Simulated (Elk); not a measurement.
# Te2Pt (Moncheite): optical spectrum from first principles

Aim: the dielectric function of Te2Pt (Moncheite), and the optical constants that follow from it. The cell comes from an older database entry, whose edges can differ from later determinations, mostly by under a per cent.

Main program and level: Elk 11.2.3 (patched build); DFT, PBE, all-electron APW+lo, Dirac cores, scalar-relativistic bands, independent-particle optical response without local fields.

The database entry behind the starting cell differs from later determinations by our own check (about 0.4 % short, ideal inner coordinate), so it need not match the best structure at ambient conditions.

## 1. The starting structure

The structure is trigonal, space group P-3m1 (No. 164). The conventional cell has a = 4.010 Å, b = 4.010 Å, c = 5.201 Å, α = 90.00°, β = 90.00°, γ = 120.00°. Nearest to Pt lie 6 Te at 2.66 Å. Nearest to Te lie 3 Pt at 2.66 Å. Farther neighbours and most contacts between anions are not listed.

## 2. Ground state

First the ground state: is it a metal or has it a gap?

This step: DFT, PBE, all-electron APW+lo, Dirac cores, scalar-relativistic bands, ground state (Elk 11.2.3 (patched build)).

elk.in reads:

```
tasks
  0
  120

xctype
  20

nempty
  8

lorbcnd
  .true.

rgkmax
  7.0

swidth
  0.0018375

maxscl
  100

epsengy
  1e-05

sppath
  './'

avec
  7.577801759776 0.000000000000 0.000000000000
  -3.788900879888 6.562568828808 0.000000000000
  0.000000000000 0.000000000000 9.828465574179

atoms
  2
  'Pt.in'
  1
  0.000000000000 0.000000000000 0.000000000000   0.000 0.000 0.000
  'Te.in'
  2
  0.666666666667 0.333333333333 0.750000000000   0.000 0.000 0.000
  0.333333333333 0.666666666667 0.250000000000   0.000 0.000 0.000

ngridk
  6 6 4

vkloff
  0.2500 0.5000 0.6250
```

Started as:

```console
> OMP_NUM_THREADS=2 elk
```

Numbers of over 12 decimals in the logs are rounded to 6 here.

Log:

```text
┌─────────────────────────┐
│ Elk code version 11.2.3 │
└─────────────────────────┘

All units are atomic (Hartree, Bohr, etc.)

┌─────────────────────────────────────────────────┐
│ Ground-state run starting from atomic densities │
└─────────────────────────────────────────────────┘

Lattice vectors :
   7.577801760       0.000000000       0.000000000
  -3.788900880       6.562568829       0.000000000
   0.000000000       0.000000000       9.828465574

Reciprocal lattice vectors :
  0.8291567273      0.4787138597      -0.000000000
   0.000000000      0.9574277194       0.000000000
   0.000000000      -0.000000000      0.6392844600

Unit cell volume      :    488.7680757
Brillouin zone volume :   0.5075008491

Muffin-tin inner radius fraction :   0.1000000000E-01

Nuclei treated as point charges

Species : 1 (Pt)
 parameters loaded from : Pt.in
 name : platinum
 nuclear charge    :   -78.00000000
 electronic charge :    78.00000000
 atomic mass :    355605.4401
 muffin-tin radius :    2.575903046
 number of radial points in muffin-tin :   1393
 inner part over the whole radius :   0.9948863913E-02
 number on inner part of muffin-tin    :    998
 approximate nuclear radius :   0.1029052813E-03
 number of mesh points to nuclear radius :    525
 atomic positions (lattice), magnetic fields (Cartesian) :
  1 :   0.00000000  0.00000000  0.00000000    0.00000000  0.00000000  0.00000000

Species : 2 (Te)
 parameters loaded from : Te.in
 name : tellurium
 nuclear charge    :   -52.00000000
 electronic charge :    52.00000000
 atomic mass :    232600.5708
 muffin-tin radius :    2.391909971
 number of radial points in muffin-tin :   1193
 inner part over the whole radius :   0.9963624228E-02
 number on inner part of muffin-tin    :    849
 approximate nuclear radius :   0.8944870508E-04
 number of mesh points to nuclear radius :    432
 atomic positions (lattice), magnetic fields (Cartesian) :
  1 :  -0.33333333  0.33333333 -0.25000000    0.00000000  0.00000000  0.00000000
  2 :   0.33333333 -0.33333333  0.25000000    0.00000000  0.00000000  0.00000000

Total number of atoms per unit cell :    3
Total muffin-tin volume :    186.2385509
 ratio of muffin-tin to unit cell volume :   0.3810366515

Spin treatment :
 spin-unpolarised

Number of Bravais lattice symmetries :   24
Number of crystal symmetries         :   12
Crystal has inversion symmetry
Real symmetric eigensolver will be used

k-point grid :      6     6     4
k-point offset :   0.2500000000      0.5000000000      0.6250000000
k-point set is reduced with full crystal symmetry group
Total number of k-points :      144

Muffin-tin radius times maximum |G+k| :    7.000000000
 using average radius
Maximum |G+k| for APW functions       :    2.853368263
Maximum (1/2)|G+k|²                   :    4.070855222
Maximum |G| for potential and density :    12.00000000
Constant for pseudocharge density :    8
 order of it for each species :   15  15
 order of it for pair densities of each species (exact exchange by exxq0 0: 15) :   11   9
Radial integration step length :    1

G-vector grid sizes :     30    30    40
Number of G-vectors :    14287

Maximum angular momentum used for
 APW functions            :    8
 outer part of muffin-tin :    6
 inner part of muffin-tin :    2

Total nuclear charge    :   -182.0000000
Total core charge       :    120.0000000
Total valence charge    :    62.00000000
Total excess charge     :    0.000000000
Total electronic charge :    182.0000000

Effective Wigner radius, rₛ :   0.8622786071

Number of empty states         :     24
Total number of valence states :     56
Total number of core states    :    120

Conduction state local-orbitals added automatically
Third-order local-orbitals added for an l without core states : F
Total number of local-orbitals :    208

Exchange-correlation functional :     20     0     0
 Perdew-Burke-Ernzerhof, Phys. Rev. Lett. 77, 3865 (1996)
 gradient requirement :    1
 generalised gradient approximation (GGA)

Smearing type :    3
 Fermi-Dirac
Smearing width :   0.1837500000E-02
Effective electronic temperature (K) :    580.2366081

Mixing type :    3
 Broyden mixing, J. Phys. A: Math. Gen. 17, L317 (1984)

Kohn-Sham potential initialised from atomic data

┌──────────────────────────────┐
│ Self-consistent loop started │
└──────────────────────────────┘

┌─────────────────┐
│ Loop number : 1 │
└─────────────────┘

Energies :
 Fermi                       :     0.196785
 sum of occupied eigenvalues :     -19605.605426424
 electron kinetic            :      35478.243252808
 core electron kinetic       :      34326.631562664
 Coulomb                     :     -66810.416361830
 Coulomb potential           :     -54159.184779301
 nuclear-nuclear             :     -2776.0123202778
 electron-nuclear            :     -73965.783694246
 Hartree                     :      9931.3796526943
 Madelung                    :     -39730.823972179
 xc potential                :     -924.66389993047
 exchange                    :     -698.86110397988
 correlation                 :     -10.461620475524
 electron entropic           :    -0.32533775632714E-03
 total energy                :     -32041.496158815

Density of states at Fermi energy :    29.29092311
 (states/Hartree/unit cell)

Estimated indirect band gap :   0.6613943225E-03
 from k-point 140 to k-point 109
Estimated direct band gap   :   0.1677762516E-01
 at k-point 26

Charges :
 core                        :    120.0000000
 valence                     :    62.00000000
 interstitial                :    6.730034165
 muffin-tins (core leakage)
  species : 1 (Pt)
   atom 1                    :    76.56441128     (  0.5665021635E-03)
  species : 2 (Te)
   atom 1                    :    49.35277728     (  0.1305942875E-02)
   atom 2                    :    49.35277728     (  0.1305942875E-02)
 total in muffin-tins        :    175.2699658
 total calculated charge     :    181.9957795
 total charge                :    182.0000000
 error                       :   0.4220450751E-02

┌─────────────────┐
│ Loop number : 2 │
└─────────────────┘

Energies :
 Fermi                       :     0.197469
 sum of occupied eigenvalues :     -19605.618105306
 electron kinetic            :      35477.896536931
 core electron kinetic       :      34326.223570211
 Coulomb                     :     -66810.704929423
 Coulomb potential           :     -54158.642450913
 nuclear-nuclear             :     -2776.0123202778
 electron-nuclear            :     -73966.916620279
 Hartree                     :      9932.2240111340
 Madelung                    :     -39731.383703966
 xc potential                :     -924.87219132359
 exchange                    :     -698.87839242884
 correlation                 :     -10.461774825072
 electron entropic           :    -0.33263837321175E-03
 total energy                :     -32042.148892384

Density of states at Fermi energy :    29.97686069
 (states/Hartree/unit cell)

Estimated indirect band gap :   0.7439925983E-03
 from k-point 122 to k-point 140
Estimated direct band gap   :   0.1637029771E-01
 at k-point 26

Charges :
 core                        :    120.0000000
 valence                     :    62.00000000
 interstitial                :    6.719245469
 muffin-tins (core leakage)
  species : 1 (Pt)
   atom 1                    :    76.58339903     (  0.5649987436E-03)
  species : 2 (Te)
   atom 1                    :    49.34867775     (  0.1305680519E-02)
   atom 2                    :    49.34867775     (  0.1305680519E-02)
 total in muffin-tins        :    175.2807545
 total calculated charge     :    181.9957758
 total charge                :    182.0000000
 error                       :   0.4224195350E-02

RMS change in Kohn-Sham potential (target) :   0.2148115355     (  0.1000000000E-05)
Absolute change in total energy (target)   :   0.6527335693     (  0.1000000000E-04)

[... 14 loops left out ...]

┌──────────────────┐
│ Loop number : 17 │
└──────────────────┘

Energies :
 Fermi                       :     0.322084
 sum of occupied eigenvalues :     -19586.617886749
 electron kinetic            :      35486.132199465
 core electron kinetic       :      34326.039672265
 Coulomb                     :     -66816.889866444
 Coulomb potential           :     -54145.027523807
 nuclear-nuclear             :     -2776.0123202778
 electron-nuclear            :     -73993.050203717
 Hartree                     :      9952.1726575500
 Madelung                    :     -39744.376104541
 xc potential                :     -927.72256240734
 exchange                    :     -699.32102633840
 correlation                 :     -10.463606264005
 electron entropic           :    -0.44122358323272E-03
 total energy                :     -32040.542740805

Density of states at Fermi energy :    40.26736089
 (states/Hartree/unit cell)

Estimated indirect band gap :   0.2371740427E-03
 from k-point 125 to k-point 6
Estimated direct band gap   :   0.1257291134E-01
 at k-point 131

Charges :
 core                        :    120.0000000
 valence                     :    62.00000000
 interstitial                :    6.403955337
 muffin-tins (core leakage)
  species : 1 (Pt)
   atom 1                    :    76.94567201     (  0.5173452955E-03)
  species : 2 (Te)
   atom 1                    :    49.32518633     (  0.1276577869E-02)
   atom 2                    :    49.32518633     (  0.1276577869E-02)
 total in muffin-tins        :    175.5960447
 total calculated charge     :    181.9957487
 total charge                :    182.0000000
 error                       :   0.4251305191E-02

RMS change in Kohn-Sham potential (target) :   0.5590694693E-07 (  0.1000000000E-05)
Absolute change in total energy (target)   :   0.4441364581E-05 (  0.1000000000E-04)

Convergence targets achieved

┌──────────────────┐
│ Loop number : 18 │
└──────────────────┘

Energies :
 Fermi                       :     0.322084
 sum of occupied eigenvalues :     -19586.617885858
 electron kinetic            :      35486.132199769
 core electron kinetic       :      34326.039673138
 Coulomb                     :     -66816.889866251
 Coulomb potential           :     -54145.027526115
 nuclear-nuclear             :     -2776.0123202778
 electron-nuclear            :     -73993.050200889
 Hartree                     :      9952.1726549154
 Madelung                    :     -39744.376103194
 xc potential                :     -927.72255951156
 exchange                    :     -699.32102629159
 correlation                 :     -10.463606264511
 electron entropic           :    -0.44122357818171E-03
 total energy                :     -32040.542740262

Density of states at Fermi energy :    40.26736040
 (states/Hartree/unit cell)

Estimated indirect band gap :   0.2371739025E-03
 from k-point 125 to k-point 6
Estimated direct band gap   :   0.1257291132E-01
 at k-point 131

Charges :
 core                        :    120.0000000
 valence                     :    62.00000000
 interstitial                :    6.403955379
 muffin-tins (core leakage)
  species : 1 (Pt)
   atom 1                    :    76.94567196     (  0.5173453069E-03)
  species : 2 (Te)
   atom 1                    :    49.32518633     (  0.1276577870E-02)
   atom 2                    :    49.32518633     (  0.1276577870E-02)
 total in muffin-tins        :    175.5960446
 total calculated charge     :    181.9957487
 total charge                :    182.0000000
 error                       :   0.4251305222E-02

┌──────────────────────────────┐
│ Self-consistent loop stopped │
└──────────────────────────────┘

Warning : core states of species 1 leak from the muffin-tin :   0.5173453069E-03

Warning : core states of species 2 leak from the muffin-tin :   0.1276577870E-02

Wrote STATE.OUT
```

Elapsed: 2.3 min, on 2 threads of AMD EPYC 7R43, shared host; peak memory 0.16 GiB.

Numbers from this step:

```
total energy           : -32041 Ha
Fermi energy           : 8.764 eV
DOS at the Fermi level : 1.480 states/eV/cell
```

There are states at the Fermi level within the smearing, so the occupations stay smeared and the carriers get a Drude term.

## 3. Independent particles

The spectrum is a sum over vertical transitions between filled and empty bands at the fixed density, so many empty bands are needed.

This step: DFT, PBE, all-electron APW+lo, Dirac cores, scalar-relativistic bands, independent-particle optical response without local fields (Elk 11.2.3 (patched build)).

Changes to elk.in since step 2:

```diff
@@ -1,4 +1,10 @@
 tasks
-  0
-  120
+  121
+
+optcomp
+  1 1
+  3 3
+
+intraband
+  .true.
 
@@ -17,9 +23,7 @@
 swidth
-  0.0018375
+  0.0055124
 
-maxscl
-  100
-
-epsengy
-  1e-05
+wplot
+  400 100 0
+  0.0 1.10248
```

Started as:

```console
> OMP_NUM_THREADS=2 elk
```

Log:

```text
┌─────────────────────────────────┐
│ Elk code version 11.2.3 started │
└─────────────────────────────────┘

Info(readinput): the functional depends on the density's gradient
 muffin-tin radial points multiplied by    2.00000
 (not where nrmtscf is given)

┌────────────────────┐
│ Current task : 121 │
└────────────────────┘
Info(checkmt): changed muffin-tin radius of species 1 (Pt) from   2.8000 to   2.5759
Info(checkmt): changed muffin-tin radius of species 2 (Te) from   2.6000 to   2.3919

Info(dielectric):
 dielectric tensor written to EPSILON_ij.OUT
 optical conductivity written to SIGMA_ij.OUT
 plasma frequency written to PLASMA_ij.OUT
 for components
  i = 1, j = 1
  i = 3, j = 3

┌──────────────────┐
│ Elk code stopped │
└──────────────────┘
```

The job ended after 3.4 s (2 threads; peak memory 0.04 GiB; 8 s of CPU time).

Numbers from this step:

- Drude plasma energy, first axis: 4.716 eV

Sum at mesh points, not converged in k. Im ε against photon energy; read off at these points:

| photon energy (eV) | E ∥ x | E ∥ z |
| --- | --- | --- |
| 0.50 | 57.8 | 48.8 |
| 0.68 | 62.3 | 37.5 |
| 1.00 | 33.3 | 19.7 |
| 1.50 | 34.8 | 22.9 |
| 1.58 | 35.3 | 23.0 |
| 2.00 | 31.1 | 25.2 |
| 2.10 | 30.1 | 25.8 |
| 2.50 | 17.4 | 17.8 |
| 3.00 | 10.5 | 12.3 |
| 3.50 | 7.47 | 9.45 |
| 4.00 | 7.52 | 6.82 |
| 4.50 | 7.59 | 8.68 |
| 5.00 | 7.04 | 6.78 |
| 5.50 | 7.55 | 5.90 |
| 6.00 | 6.69 | 6.09 |
| 6.50 | 6.07 | 4.92 |
| 7.00 | 6.00 | 3.65 |
| 7.50 | 4.87 | 3.18 |
| 8.00 | 3.68 | 3.78 |
| 8.50 | 3.43 | 4.61 |
| 9.00 | 3.17 | 3.70 |
| 9.50 | 3.37 | 4.13 |
| 10.00 | 3.73 | 3.83 |
| 10.50 | 3.22 | 3.14 |
| 11.00 | 3.00 | 2.83 |
| 11.50 | 2.36 | 2.47 |
| 12.00 | 2.05 | 2.28 |
| 12.50 | 1.86 | 2.10 |
| 13.00 | 1.76 | 2.07 |
| 13.50 | 1.51 | 1.90 |
| 14.00 | 1.41 | 1.63 |
| 14.50 | 1.28 | 1.53 |
| 15.00 | 1.11 | 1.35 |
| 15.50 | 1.10 | 1.27 |
| 16.00 | 0.941 | 1.22 |
| 16.50 | 0.865 | 1.07 |
| 17.00 | 0.750 | 0.901 |
| 17.50 | 0.662 | 0.873 |
| 18.00 | 0.626 | 0.798 |
| 18.50 | 0.571 | 0.723 |
| 19.00 | 0.528 | 0.635 |
| 19.50 | 0.489 | 0.597 |
| 20.00 | 0.531 | 0.541 |
| 20.50 | 0.498 | 0.572 |

Values under 1 per cm are given as 1; sum at mesh points, not converged in k. The absorption coefficient by photon energy:

| photon energy (eV) | E ∥ x (1/cm) | E ∥ z (1/cm) |
| --- | --- | --- |
| 0.525 | 3.2e5 | 3.5e5 |
| 0.975 | 4.3e5 | 3.2e5 |
| 1.500 | 6.0e5 | 4.4e5 |
| 2.025 | 8.6e5 | 6.8e5 |
| 2.475 | 9.8e5 | 8.2e5 |
| 3.000 | 9.3e5 | 8.9e5 |
| 3.525 | 8.0e5 | 8.8e5 |
| 3.975 | 8.3e5 | 8.0e5 |
| 4.500 | 9.0e5 | 9.5e5 |
| 5.025 | 1.0e6 | 1.0e6 |
| 5.475 | 1.1e6 | 1.0e6 |
| 6.000 | 1.2e6 | 1.2e6 |
| 6.525 | 1.3e6 | 1.2e6 |
| 6.975 | 1.4e6 | 1.2e6 |
| 7.500 | 1.5e6 | 9.6e5 |
| 8.025 | 1.4e6 | 1.0e6 |
| 8.475 | 1.4e6 | 1.3e6 |
| 9.000 | 1.3e6 | 1.3e6 |
| 9.525 | 1.4e6 | 1.5e6 |
| 9.975 | 1.6e6 | 1.6e6 |
| 10.500 | 1.7e6 | 1.6e6 |
| 11.025 | 1.8e6 | 1.6e6 |
| 11.475 | 1.7e6 | 1.5e6 |
| 12.000 | 1.7e6 | 1.6e6 |
| 12.525 | 1.6e6 | 1.6e6 |
| 12.975 | 1.7e6 | 1.6e6 |
| 13.500 | 1.6e6 | 1.6e6 |
| 14.025 | 1.6e6 | 1.6e6 |
| 14.475 | 1.6e6 | 1.6e6 |
| 15.000 | 1.6e6 | 1.6e6 |
| 15.525 | 1.6e6 | 1.6e6 |
| 15.975 | 1.5e6 | 1.6e6 |
| 16.500 | 1.5e6 | 1.6e6 |
| 17.025 | 1.4e6 | 1.5e6 |
| 17.475 | 1.4e6 | 1.5e6 |
| 18.000 | 1.3e6 | 1.4e6 |
| 18.525 | 1.2e6 | 1.4e6 |
| 18.975 | 1.2e6 | 1.3e6 |
| 19.500 | 1.1e6 | 1.2e6 |
| 20.025 | 1.1e6 | 1.2e6 |
| 20.475 | 1.1e6 | 1.1e6 |

Sum at mesh points, not converged in k. Table of loss function −Im 1/ε at q → 0 by energy loss; read off at these points:

| energy loss (eV) | E ∥ x | E ∥ z |
| --- | --- | --- |
| 1 | 0.0298 | 0.0504 |
| 2 | 0.0318 | 0.0387 |
| 3 | 0.0690 | 0.0733 |
| 4 | 0.131 | 0.144 |
| 5 | 0.140 | 0.142 |
| 6 | 0.148 | 0.160 |
| 7 | 0.150 | 0.241 |
| 8 | 0.213 | 0.260 |
| 9 | 0.293 | 0.268 |
| 10 | 0.252 | 0.246 |
| 11 | 0.263 | 0.310 |
| 12 | 0.333 | 0.368 |
| 13 | 0.394 | 0.430 |
| 14 | 0.508 | 0.488 |
| 15 | 0.611 | 0.582 |
| 16 | 0.716 | 0.682 |
| 17 | 0.960 | 0.866 |
| 18 | 1.28 | 1.05 |
| 19 | 1.73 | 1.39 |
| 20 | 1.86 | 1.77 |

Sum at mesh points, not converged in k. The reflectivity at normal incidence by photon energy; read off at these points:

| photon energy (eV) | E ∥ x (%) | E ∥ z (%) |
| --- | --- | --- |
| 0.50 | 74.8 | 79.2 |
| 1.00 | 63.2 | 53.4 |
| 1.50 | 60.5 | 51.9 |
| 2.00 | 62.5 | 55.1 |
| 2.25 | 66.7 | 58.2 |
| 2.33 | 66.8 | 57.5 |
| 2.50 | 64.8 | 55.6 |
| 3.00 | 59.2 | 53.7 |
| 3.50 | 46.3 | 47.5 |
| 4.00 | 40.3 | 38.7 |
| 4.50 | 38.1 | 39.7 |
| 5.00 | 38.9 | 40.7 |
| 5.50 | 39.6 | 36.9 |
| 6.00 | 37.5 | 38.1 |
| 6.50 | 39.3 | 36.9 |
| 7.00 | 42.5 | 36.9 |
| 7.42 | 45.2 | 26.3 |
| 7.50 | 45.1 | 24.6 |
| 8.00 | 41.9 | 24.1 |
| 8.50 | 38.0 | 30.0 |
| 9.00 | 32.3 | 29.2 |
| 9.50 | 32.4 | 30.2 |
| 10.00 | 33.5 | 33.8 |
| 10.42 | 37.1 | 36.5 |
| 10.50 | 37.1 | 36.0 |
| 11.00 | 39.2 | 34.0 |
| 11.18 | 41.0 | 33.6 |
| 11.50 | 40.3 | 31.7 |
| 12.00 | 40.5 | 33.9 |
| 12.50 | 37.9 | 31.0 |
| 13.00 | 38.7 | 30.1 |
| 13.50 | 38.4 | 32.2 |
| 14.00 | 36.3 | 33.2 |
| 14.50 | 36.4 | 32.7 |
| 15.00 | 36.9 | 32.7 |
| 15.50 | 34.6 | 31.1 |
| 16.00 | 36.8 | 30.0 |
| 16.50 | 35.3 | 32.3 |
| 17.00 | 34.7 | 32.0 |
| 17.50 | 34.6 | 30.6 |
| 18.00 | 31.8 | 29.2 |
| 18.50 | 29.3 | 29.0 |
| 19.00 | 27.4 | 27.9 |
| 19.50 | 24.3 | 25.6 |
| 20.00 | 22.2 | 24.9 |
| 20.50 | 21.0 | 20.6 |

Optical constants at common wavelengths, from n + ik = √ε:

| wavelength (nm) | n x | k x | R (%) x | 1/α x | n z | k z | R (%) z | 1/α z |
| --- | --- | --- | --- | --- | --- | --- | --- | --- |
| 1550 | 4.28 | 5.648 | 71.3 | 22 nm | 2.97 | 4.597 | 67.7 | 27 nm |
| 1064 | 4.18 | 3.552 | 57.7 | 24 nm | 3.66 | 2.652 | 49.1 | 32 nm |
| 633 | 3.80 | 4.104 | 61.9 | 12 nm | 3.87 | 3.209 | 54.5 | 16 nm |
| 532 | 2.59 | 4.277 | 66.8 | 9.9 nm | 2.93 | 3.481 | 57.5 | 12 nm |
| 450 | 1.94 | 3.514 | 63.0 | 10 nm | 2.38 | 3.210 | 56.2 | 11 nm |
| 365 | 1.54 | 2.462 | 50.7 | 12 nm | 1.93 | 2.482 | 47.6 | 12 nm |
| 308 | 1.84 | 2.058 | 40.2 | 12 nm | 1.77 | 1.937 | 38.1 | 13 nm |

In reflection the computed colour is light grey: x = 0.312, y = 0.335, luminous reflectivity 61 %.

## 4. Results

| Item | Value |
| --- | --- |
| Drude plasma energy, first axis | 4.72 eV |

**Reading.** At this level (PBE, independent particles) Te2Pt is a metal with a Drude plasma energy of 4.7 eV along x and 4.4 eV along z. The mesh is too coarse to trust the carriers' weight, the reflectivity or the colour to better than tens of per cent. Along x the bare Drude plasma energy is 4.7 eV; Re ε first rises through zero at 1.08 eV, far lower, because interband transitions screen the carriers. Im ε is 31 there, so the loss peak at that energy is weak. In reflection the computed colour is light grey: x = 0.312, y = 0.335, luminous reflectivity 61 %. The carriers' damping of 0.15 eV is typed, not computed; at 0.8 eV the carriers give 13 % of Im ε along the first axis; the rest comes from the sum over bands, which at low energy also holds close bands and the noise of the mesh. Spin-orbit coupling is left out although heavy atoms are present. The curves end at 21 eV, about where the summed bands run out. The sum runs over mesh points 0.30 Å⁻¹ apart with no interpolation, so peaks are partly noise of the mesh, and the Drude plasma energy, a sum over the Fermi surface, isn't converged.

[Machine, clock and banner lines and Python warnings are left out of the logs.]

[Logs are printed without paths, hosts, clocks, repeated set-up lines and the standing remarks that a program may print on its own settings, such as how far it seeks lower states.]

[Hosts, paths, dates, database ids (printed as entryN), source tags and the programs' standing remarks are cut or masked in the printed files.]
